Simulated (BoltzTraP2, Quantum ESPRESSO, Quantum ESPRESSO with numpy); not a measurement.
# MgS: Seebeck coefficient, 600 K against p-type doping, fitted and tested on a withheld row

System: MgS, 1 Mg and 1 S in the cell, space group F-43m. Cell as run: a = 3.994, b = 3.994, c = 3.994 Å, angles 60.0, 60.0, 60.0°, 2 atoms. From the study “Band extrema and thermoelectric coefficients of MgS”.

Method: DFT PBEsol, scalar-relativistic, plane waves, GBRV ultrasoft pseudopotentials (Quantum ESPRESSO 7.5). Settings shared by all rows: cutoff 45 Ry. Semilocal functionals usually give gaps that are too small, and light masses that are too light along with them. Without spin–orbit coupling the valence top is threefold; the coupling would split off one band and change the heavy-hole masses.

Boltzmann transport in rigid bands with a constant relaxation time, without phonon drag. Mean of the diagonal.

Results; the value marked ? is withheld:

```
p-type doping (cm⁻³)  Seebeck coefficient, 600 K (μV/K)
            1.000e17                              999.8
            1.000e18                              801.4
            3.000e18                              706.8
            1.000e19                                  ?
            3.000e19                              508.6
            1.000e20                              405.4
            3.000e20                              312.4
            1.000e21                              214.4
```

Choose a law, fit it, and give the withheld Seebeck coefficient, 600 K (p-type doping = 1.000e19 cm⁻³).

**Law.** For a non-degenerate semiconductor the Seebeck coefficient moves by (k/e) ln 10 = 198 μV/K for each decade of carriers, a straight line in log10 n. Only rows with |S| over 200 μV/K (a picked bound, near the onset of degeneracy) and past any maximum of |S| are used. In symbols, S = c0 + c1 log10 n, with Seebeck coefficient, 600 K in μV/K.

**Fit.** Least squares on 7 rows: the means are 19.2044 for log10 n and 564.114 for the value; the sums about the means are Sxx = 12.39 and Sxy = -2439.69. So c1 = Sxy/Sxx = -196.907 and c0 = 564.114 − c1 × 19.2044 = 4345.6.

```
p-type doping (cm⁻³)  log10 n  computed     fit  computed − fit
            1.000e17       17     999.8  998.18            1.62
            1.000e18       18     801.4  801.27            0.13
            3.000e18   18.477     706.8  707.35           -0.55
            3.000e19   19.477     508.6  510.44           -1.84
            1.000e20       20     405.4  407.46           -2.06
            3.000e20   20.477     312.4  313.54           -1.14
            1.000e21       21     214.4  210.55            3.85
```

The slope is -197 μV/K a decade, 99 % of the non-degenerate 198.

**Prediction.** At p-type doping = 1.000e19 cm⁻³, log10 n = 19, so the law predicts 604.37 μV/K. The computed value is 603.1 μV/K, 1.27 below the prediction (0.2 % of it). The row lies between fitted rows, so this is an interpolation. The miss is smaller than the rms residual of the fit, 1.95.

Wall times in the study that this comes from, which may hold more runs than are used here (Quantum ESPRESSO's pw.x, PBEsol, MgS, 2 atoms, cutoff 45 Ry), all on 4 MPI ranks of Arm Neoverse V2, shared host:

| run | k-mesh | dense mesh | runs | wall time |
| --- | --- | --- | --- | --- |
| SCF | 6×6×6 | – | 2 | 2.5 to 3.2 s each |
| cell relaxation | 6×6×6 | – | 1 | 11 s |
| states at fixed density | 20×20×20 | 20×20×20 | 1 | 18 s |
| bands at fixed density | – | – | 2 | 4.7 to 15 s each |

Each time is that of one step. Some steps read the files of earlier runs, which need not all be listed here.

[Launcher and loader lines and one remark on files are left out of these logs.]

[Logs are printed without paths, hosts, clocks, repeated set-up lines and the standing remarks that a program may print on its own settings, such as how far it seeks lower states.]

[Hosts, paths, dates, database ids (printed as entryN), source tags and the programs' standing remarks are cut or masked in the printed files.]
